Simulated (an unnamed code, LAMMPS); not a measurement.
**A ladder of settings on free surface of ionic liquid ethylammonium methanesulfonate at 400 K (95 atoms)**

One fixed geometry of free surface of ionic liquid ethylammonium methanesulfonate at 400 K (95 atoms) is solved on a ladder of settings. A setting counts as converged where the r.m.s. difference of forces stays under 1 % of the r.m.s. force.

Method: Kohn-Sham DFT, PBE+D3(BJ), PAW (set soft_2), plane waves, in the unnamed code.

### Step 1. Set-up

The cell holds 95 atoms: 15 C, 5 N, 55 H, 5 S and 15 O. Cell: a = 8.964 Å, b = 8.964 Å, c = 21.783 Å, α = 90.0°, β = 90.0°, γ = 90.0°. 5 ethylammonium, 5 methanesulfonate placed at random, at 1.24 g/cm³, as a film with 10 Å of vacuum; overlaps pushed apart, then 10 ps at 440 K with MMFF94 bonds, angles, torsions, charges and radii (Halgren, J. Comput. Chem. 17, 490 (1996)) in harmonic and 12-6 forms; charges of ions scaled by 0.8. Snapshot after 30 ps at 400 K and fixed volume. Vacuum lies along c.

Before any run, some limits are plain. The network of contacts between molecules at the start is that of the classical potential that made the cell, and needn't be the one that DFT or experiment would give. Beside vacuum, support functions can miss their usual error bounds without a warning. Only the Γ point is sampled, in a cell whose shortest periodic width is 9 Å.

### Step 2. The classical run that made the cell

A classical potential makes the cell.

This step: classical MD, MMFF94 bonds, angles, torsions, charges and radii (Halgren, J. Comput. Chem. 17, 490 (1996)) in harmonic and 12-6 forms; charges of ions scaled by 0.8 (LAMMPS 22 Jul 2025 - Update 4).

in.lmp reads:

```
# free surface of ionic liquid ethylammonium methanesulfonate
units real
atom_style full
boundary p p p
bond_style harmonic
angle_style harmonic
dihedral_style opls
improper_style harmonic
special_bonds lj 0 0 0.5 coul 0 0 0.75
read_data data.lmp
neigh_modify delay 0 every 1 check yes one 4000
comm_modify cutoff 12.0
timestep 0.5
thermo_style custom step time temp pe press density
thermo_modify norm yes
# push overlapping molecules apart
pair_style soft 2.6
pair_coeff * * 0.0
variable a equal ramp(1,60)
fix ad all adapt 1 pair soft a * * v_a
velocity all create 440 364498 mom yes dist gaussian
fix lim all nve/limit 0.03
fix lan all langevin 440 440 50 364499 zero yes
thermo 1000
run 3000 post no
unfix ad
pair_style lj/cut/coul/long 8.1
pair_modify mix arithmetic
pair_coeff 1 1 0.0678 3.3680   # C
pair_coeff 2 2 0.0721 3.3270   # N
pair_coeff 3 3 0.0216 2.5400   # H
pair_coeff 4 4 0.0100 1.2000   # H
pair_coeff 5 5 0.2681 3.4180   # S
pair_coeff 6 6 0.0763 3.0960   # O
# [... 18 lines left out ...]
compute msd all msd com yes
thermo 7500
fix md all nvt temp 400 400 100
run 30000 post no
print "== T400: mean square displacement over the hold $(c_msd[4]:%.2f) A^2"
unfix md
uncompute msd
write_dump all custom T400.dump id type xs ys zs modify sort id
```

Launch:

```bash
$ lmp -in in.lmp -log none -nocite
```

Numbers of over 12 decimals in the logs are rounded to 6 here.

What it wrote:

```text
LAMMPS (22 Jul 2025 - Update 4)
Reading data file ...
  orthogonal box = (0 0 0) to (8.96413 8.96413 21.78341)
  95 atoms
  orthogonal box = (0 0 0) to (8.96413 8.96413 21.78341)
  85 bonds
  150 angles
  135 dihedrals
WARNING: Bond/angle/dihedral extent > half of periodic box length
   Step          Time           Temp          PotEng         Press         Density
         0   0              440            0.44907747    -898.60795      0.66967712
      1000   500            441.15058      1.5413841      7105.5448      0.66967712
      2000   1000           400.02957      1.6818667      8624.6321      0.66967712
      3000   1500           500.99735      1.5622503      3968.696       0.66967712
WARNING: Bond/angle/dihedral extent > half of periodic box length
Loop on 1 MPI rank(s) for 3000 steps with 95 atoms
PPPM initialization ...
WARNING: System is not charge neutral, net charge = -0.0004
[... 33 lines left out ...]
Loop on 1 MPI rank(s) for 10000 steps with 95 atoms
WARNING: Bond/angle/dihedral extent > half of periodic box length
   Step          Time           Temp          PotEng         Press         Density
[... 4 lines left out ...]
WARNING: Bond/angle/dihedral extent > half of periodic box length
Loop on 1 MPI rank(s) for 5000 steps with 95 atoms
WARNING: Bond/angle/dihedral extent > half of periodic box length
   Step          Time           Temp          PotEng         Press         Density
[... 2 lines left out ...]
     30000   29000          400.80692     -3.9273662     -973.00688      0.66967712
     37500   36500          377.30475     -3.8144733      770.67244      0.66967712
     45000   44000          330.58199     -3.9727943     -8494.7197      0.66967712
     47000   46000          399.95108     -3.911664      -4633.5366      0.66967712
WARNING: Bond/angle/dihedral extent > half of periodic box length
Loop on 1 MPI rank(s) for 30000 steps with 95 atoms
== T400: mean square displacement over the hold 4.53 A^2
```

The input also reads data.lmp (atoms, bonds and types; not printed here).

### Step 3. Plane-wave single point

This run is the reference for what follows, at a cutoff of 420 eV.

input.yaml reads:

```yaml
crystal:
  lattice:
    - [8.96413, 0.0, 0.0]
    - [0.0, 8.96413, 0.0]
    - [0.0, 0.0, 21.78341]
  atoms:
    - { symbol: C, position: [0.02003, 0.52424, 0.50899] }
    - { symbol: C, position: [0.12537, 0.49419, 0.45608] }
    - { symbol: "N", position: [0.04771, 0.38534, 0.41845] }
    - { symbol: H, position: [0.04492, 0.60014, 0.54196] }
    - { symbol: H, position: [0.01977, 0.42463, 0.53226] }
    - { symbol: H, position: [0.91299, 0.54883, 0.48982] }
    - { symbol: H, position: [0.23096, 0.44924, 0.473] }
    - { symbol: H, position: [0.15368, 0.5859, 0.42686] }
    - { symbol: H, position: [0.95401, 0.43015, 0.39537] }
    - { symbol: H, position: [0.12095, 0.34127, 0.38927] }
    - { symbol: H, position: [0.01527, 0.29212, 0.4412] }
    - { symbol: C, position: [0.36421, 0.70461, 0.24211] }
    - { symbol: C, position: [0.32696, 0.70991, 0.31159] }
    - { symbol: "N", position: [0.44103, 0.65279, 0.35188] }
    - { symbol: H, position: [0.38549, 0.58331, 0.22681] }
    - { symbol: H, position: [0.4671, 0.76291, 0.23016] }
    - { symbol: H, position: [0.27201, 0.7635, 0.21429] }
    - { symbol: H, position: [0.23532, 0.62692, 0.31887] }
    - { symbol: H, position: [0.29031, 0.82115, 0.33149] }
    - { symbol: H, position: [0.415, 0.64472, 0.3956] }
    - { symbol: H, position: [0.48474, 0.54702, 0.34] }
    - { symbol: H, position: [0.53806, 0.72803, 0.35145] }
    - { symbol: C, position: [0.87264, 0.74902, 0.72112] }
    - { symbol: C, position: [0.75318, 0.73734, 0.67449] }
    - { symbol: "N", position: [0.71887, 0.88454, 0.65551] }
    - { symbol: H, position: [0.92552, 0.64658, 0.73286] }
    - { symbol: H, position: [0.82183, 0.80079, 0.7624] }
    - { symbol: H, position: [0.97093, 0.82074, 0.70443] }
    - { symbol: H, position: [0.6449, 0.69405, 0.69439] }
    - { symbol: H, position: [0.78076, 0.6606, 0.63594] }
    - { symbol: H, position: [0.62279, 0.86144, 0.62995] }
    - { symbol: H, position: [0.69941, 0.96133, 0.68981] }
    - { symbol: H, position: [0.79948, 0.91883, 0.62325] }
    - { symbol: C, position: [0.5604, 0.09174, 0.51179] }
    - { symbol: C, position: [0.60181, 0.96042, 0.47169] }
    - { symbol: "N", position: [0.69994, 0.02924, 0.42138] }
    - { symbol: H, position: [0.49583, 0.17092, 0.48526] }
    - { symbol: H, position: [0.66116, 0.15434, 0.52439] }
    - { symbol: H, position: [0.49061, 0.06951, 0.55123] }
    - { symbol: H, position: [0.50306, 0.91065, 0.44516] }
    - { symbol: H, position: [0.67218, 0.89102, 0.49509] }
    - { symbol: H, position: [0.73059, 0.94254, 0.39351] }
    - { symbol: H, position: [0.64265, 0.10787, 0.3938] }
    - { symbol: H, position: [0.79798, 0.07989, 0.43722] }
    - { symbol: C, position: [0.25001, 0.01982, 0.6973] }
    - { symbol: C, position: [0.31734, 0.16148, 0.68395] }
    - { symbol: "N", position: [0.19922, 0.27409, 0.66376] }
    - { symbol: H, position: [0.14235, 0.0553, 0.72276] }
    - { symbol: H, position: [0.31875, 0.96294, 0.72908] }
    - { symbol: H, position: [0.22625, 0.96414, 0.65339] }
    - { symbol: H, position: [0.41524, 0.15355, 0.6534] }
    - { symbol: H, position: [0.37155, 0.21159, 0.72673] }
    - { symbol: H, position: [0.17338, 0.24234, 0.62214] }
    - { symbol: H, position: [0.10365, 0.27165, 0.69244] }
    - { symbol: H, position: [0.25214, 0.37612, 0.65772] }
    - { symbol: C, position: [0.82711, 0.69217, 0.24862] }
    - { symbol: S, position: [0.86312, 0.73121, 0.3269] }
    - { symbol: O, position: [0.73152, 0.81426, 0.34011] }
    - { symbol: O, position: [0.99767, 0.81485, 0.32853] }
    - { symbol: O, position: [0.86442, 0.59129, 0.35895] }
    - { symbol: H, position: [0.92732, 0.68354, 0.22183] }
    - { symbol: H, position: [0.75552, 0.58254, 0.25357] }
    - { symbol: H, position: [0.74725, 0.78336, 0.23176] }
    - { symbol: C, position: [0.60978, 0.4769, 0.54397] }
    - { symbol: S, position: [0.45611, 0.60976, 0.55818] }
    - { symbol: O, position: [0.34008, 0.5137, 0.59172] }
    - { symbol: O, position: [0.41745, 0.63494, 0.49506] }
    - { symbol: O, position: [0.52556, 0.73308, 0.58987] }
    - { symbol: H, position: [0.55393, 0.38322, 0.52335] }
    - { symbol: H, position: [0.69932, 0.51486, 0.51563] }
    - { symbol: H, position: [0.6548, 0.42957, 0.58922] }
    - { symbol: C, position: [0.1075, 0.91082, 0.47114] }
    - { symbol: S, position: [0.02454, 0.04293, 0.52336] }
    - { symbol: O, position: [0.15118, 0.11337, 0.55273] }
    - { symbol: O, position: [0.9337, 0.94625, 0.56243] }
    - { symbol: O, position: [0.94374, 0.146, 0.48685] }
    - { symbol: H, position: [0.03897, 0.91119, 0.43025] }
    - { symbol: H, position: [0.20953, 0.97632, 0.45978] }
    [... 11 atom lines left out ...]
    - { symbol: O, position: [0.678, 0.40952, 0.70357] }
    - { symbol: O, position: [0.7245, 0.14132, 0.7129] }
    - { symbol: O, position: [0.91284, 0.30566, 0.67453] }
    - { symbol: H, position: [0.94834, 0.22613, 0.80041] }
    - { symbol: H, position: [0.91637, 0.41337, 0.7933] }
    - { symbol: H, position: [0.76336, 0.30936, 0.81946] }
kpoints:
  mp_grid: { grid: [1, 1, 1] }
hamiltonian:
  xc: pbe
  dispersion: d3bj
scf:
  occupations: { method: fixed }
output:
  forces: true
  populations: true
  dos:
    method: { smearing: { sigma: 0.08 } }
    de: 0.1
    projected: { site_lists: { C: [C], H: [H], "N": ["N"], O: [O], S: [S] } }
  eigenvalues: true
  write_density: true
  write_potential: true
  volumetric_format: npy
  elf: true
```

Launch:

```bash
$ dft run input.yaml --threads 4 --pin off --max-ram 8192MiB --backend cpu --events-out ev --progress --plain --runs-dir out
```

What it wrote:

```text
Engine: dft, aarch64-unknown-linux-gnu
Pseudopotentials: kind: paw
Pseudopotential: C, paw, valence charge 4, recommended cutoff 420 eV (normal), C.paw
Pseudopotential: N, paw, valence charge 5, recommended cutoff 420 eV (normal), N.paw
Pseudopotential: H, paw, valence charge 1, recommended cutoff 420 eV (normal), H.paw
Pseudopotential: S, paw, valence charge 6, recommended cutoff 420 eV (normal), S.paw
Pseudopotential: O, paw, valence charge 6, recommended cutoff 420 eV (normal), O.paw
[... 5 lines on functional and potentials left out ...]
Crystal: 95 atoms, lattice volume = 1750.420 Å³
Basis set: ecut = 420 eV, 34105 PW (Γ), exchange–correlation on 120×120×300 points (8 copies of the dense FFT grid, shifted against one another)
Bands: 225, of which v1, the nominal top of the filled ones, is band 130 counted from 1 (129 counted from 0)
Symmetry: 1 space group operations
Space group: P1 (ITA 1), of the structure as read, at distance tolerance 1.2e-4 Å
k-points: 1
[... 11 lines on functional and potentials left out ...]
Initial density: superposition of atomic densities (neutral atoms: chi_scale 0, normalization atom), corrected by the library's trained network
Initial wavefunctions: pseudopotential atomic-orbital guess
Functional: x = pbe(κ = 0.804, μ = 0.219515), c = pbe(β = 0.066725)
SCF iter   1: F=—  HF=-19587.660668 eV  |F-HF|=—  |Δ(HF+E_count)|=         —  Δρ=3.73e-3  dr2=3.64e-1  ethr=1.77e-3  ⟨swp⟩=5.0  Hψ=852  notcnv=0  defer=93
preconditioner: auto → Resta (q_TF=auto, 1.985 Å⁻¹)  ε∞=1.9  [insulator: Δε(μ)=4.386 eV  Ē_g=15.075 eV  n_scr=220 (ndim 8)  ℏωp=14.0 eV  f_vac=0.515  ε∞_Penn≈1.9  vacuum switching on, ρ_ref=1.6e-2 e/Å³]
SCF iter   2: F=—  HF=-19587.541424 eV  |F-HF|=—  |Δ(HF+E_count)|=   1.19e-1  Δρ=2.02e-3  dr2=5.72e-2  ethr=1.40e-4  ⟨swp⟩=2.0  Hψ=339  notcnv=0  defer=93
SCF iter   3: F=—  HF=-19587.550524 eV  |F-HF|=—  |Δ(HF+E_count)|=   9.10e-3  Δρ=8.61e-4  dr2=1.23e-2  ethr=2.20e-5  ⟨swp⟩=2.0  Hψ=265  notcnv=0  defer=93
SCF iter   4: F=—  HF=-19587.554411 eV  |F-HF|=—  |Δ(HF+E_count)|=   3.89e-3  Δρ=3.36e-4  dr2=1.47e-3  ethr=4.72e-6  ⟨swp⟩=3.0  Hψ=259  notcnv=0  defer=93
SCF iter   5: F=—  HF=-19587.554583 eV  |F-HF|=—  |Δ(HF+E_count)|=   1.72e-4  Δρ=1.37e-4  dr2=2.39e-4  ethr=5.67e-7  ⟨swp⟩=2.0  Hψ=266  notcnv=0  defer=93
SCF iter   6: F=—  HF=-19587.554583 eV  |F-HF|=—  |Δ(HF+E_count)|=   2.07e-8  Δρ=4.08e-5  dr2=1.98e-5  ethr=9.20e-8  ⟨swp⟩=2.0  Hψ=266  notcnv=0  defer=93
SCF iter   7: F=—  HF=-19587.554304 eV  |F-HF|=—  |Δ(HF+E_count)|=   2.79e-4  Δρ=1.47e-5  dr2=2.41e-6  ethr=7.62e-9  ⟨swp⟩=2.0  Hψ=351  notcnv=0  defer=92
SCF iter   8: F=—  HF=-19587.554305 eV  |F-HF|=—  |Δ(HF+E_count)|=   1.14e-6  Δρ=4.67e-6  dr2=2.43e-7  ethr=9.27e-10  ⟨swp⟩=2.0  Hψ=263  notcnv=0  defer=92
SCF iter   9: F=-19587.554305 eV  HF=-19587.554305 eV  |F-HF|=5.23e-9  |Δ(HF+E_count)|=   1.92e-7  Δρ=2.01e-6  dr2=4.84e-8  ethr=3.85e-11  ⟨swp⟩=24.0  Hψ=2377  notcnv=0
SCF 1 converged in 9 iterations: F = -19587.554305 eV  dr2 = 4.84e-8
  greatest PAW one-centre occupation: 0.880 electrons in one spin orbital (limit 2), on the O atom at site 58 (counted from 0), in its partial waves of l = 0
WARN: The output density's exchange-correlation potential varies sharply where the density is thin. Do not read a vacuum level from v_tot or v_xc, or from such a field of the output density. On a cell that repeats whose density bears no net charge and no dipole along the vacuum's axis use v_es (v_loc + v_h of the components); [...]
SCF converged after 9 iterations
Free energy (F): -19587.554305 eV
Harris-Foulkes:  -19587.554305 eV  (|F-HF|=5.23e-9)
Internal energy: -19587.554305 eV  (E = F + TS)
E sigma→0 (E₀):  -19587.554305 eV
Fermi energy:    -2.483019 eV
--- Per-component energies (eV) ---
  E_band       = -2630.815177
  E_kinetic    = 6049.643094
  E_local      = -76075.111832  (includes V_loc(G=0)·N_el)
  E_nonlocal   = 1583.546213
  E_hartree    = 35201.516032
  E_xc         = -3118.213955
  E_vxc        = -3774.973761  (∫ρ·V_xc dr)
  E_paw        = -7546.260030  (= ΣΔE_a)
  E_vpaw       = -816.917223  (= ΣTr[D̂ρ^β])
  E_aug_tail   = -0.035490  (compensation charges beyond the density's cutoff)
  E_ewald      = 24321.731920
  E_disp       = -4.370258  (pairwise vdW)
  E_smearing   = -0.000000  (= −TS)
  E_closure    = -0.000000  (closes the sum)
  Σ components = -19587.554305   (vs F -19587.554305, Δ=0.00e0)
--- Forces (eV/Å), atoms counted from 1 ---
  atom   1  C      0.05171066    -0.22090828    -2.70128904
  atom   2  C      0.08459205     0.24153836     1.27655523
  atom   3  N     -1.30964375    -0.00007545    -0.72102900
  atom   4  H      1.17252649     2.57026660     1.82257593
  atom   5  H     -0.61168391    -2.44693983     1.42412623
  atom   6  H     -0.90995575     0.19753771    -0.13185342
  atom   7  H     -0.02412752    -0.25885580    -0.09397006
  atom   8  H     -0.05862672     0.87360426    -0.39271665
  atom   9  H      0.85012244     0.14884037     0.24347274
  atom  10  H      1.17902709    -0.33318827    -1.78336390
  atom  11  H     -0.53882505    -0.51550907     1.21754677
  atom  12  C     -0.36731662    -0.34388824    -0.36901260
  atom  13  C     -2.25971856    -0.22375292    -0.42024835
  atom  14  N      4.46457366     0.86127364    -1.22094835
[...]
atom  94  H      0.35588932     1.16673250    -0.30943812
  atom  95  H      1.54271036    -0.32060764    -0.82268409
  max |Σ_I F_I| component: 8.40e-5 eV/Å
--- Band table (eV) ---
  k-point 0: bands = ["-25.7010", "-25.4315", "-24.9932", "-24.8500", [... 209 levels ...], "7.1742", "7.2479", "7.3018", "7.3225", "7.3944", "7.4510", "7.4711", "7.4732", "7.5232", "7.6364", "7.6513", "7.7295"]
--- Löwdin populations: 95 sites ---
  site symbol       q [e]
     0      C      4.5029
     1      C      4.1546
     2      N      5.3645
[...]
94      H      0.8028
  spilling = 0.019050 (of n_electrons = 260.000000)
```

The job ended after 13 s (4 threads of Arm Neoverse V2, shared host; peak memory 1.6 GiB; 50 s of CPU time).

The program notes that the exchange-correlation potential is rough where the density is thin.

The run gave:

| Item | Value |
| --- | --- |
| free energy | -19587.5543 eV |
| free energy per atom | -206.1848 eV/atom |
| SCF cycles | 9 |
| r.m.s. force component | 1.226 eV/Å |
| longest force | 5.411 eV/Å |
| Fermi energy | -2.483 eV |
| gap (highest filled to lowest empty level) | 4.181 eV |
| spilling of the projection | 0.01905 |

The r.m.s. force component of 1.2 eV/Å sets the scale for the differences below.

[end of part 1 of 4]

[Logs are printed without paths, hosts, clocks, repeated set-up lines and the standing remarks that a program may print on its own settings, such as how far it seeks lower states.]

[Hosts, paths, dates, database ids (printed as entryN), source tags and the programs' standing remarks are cut or masked in the printed files.]

[The MMFF94 radii named for the starting cell were scaled by 0.96; in molecules described by MMFF94, hydrogen bound to N, O or S took a small fixed 12-6 site in their place.]
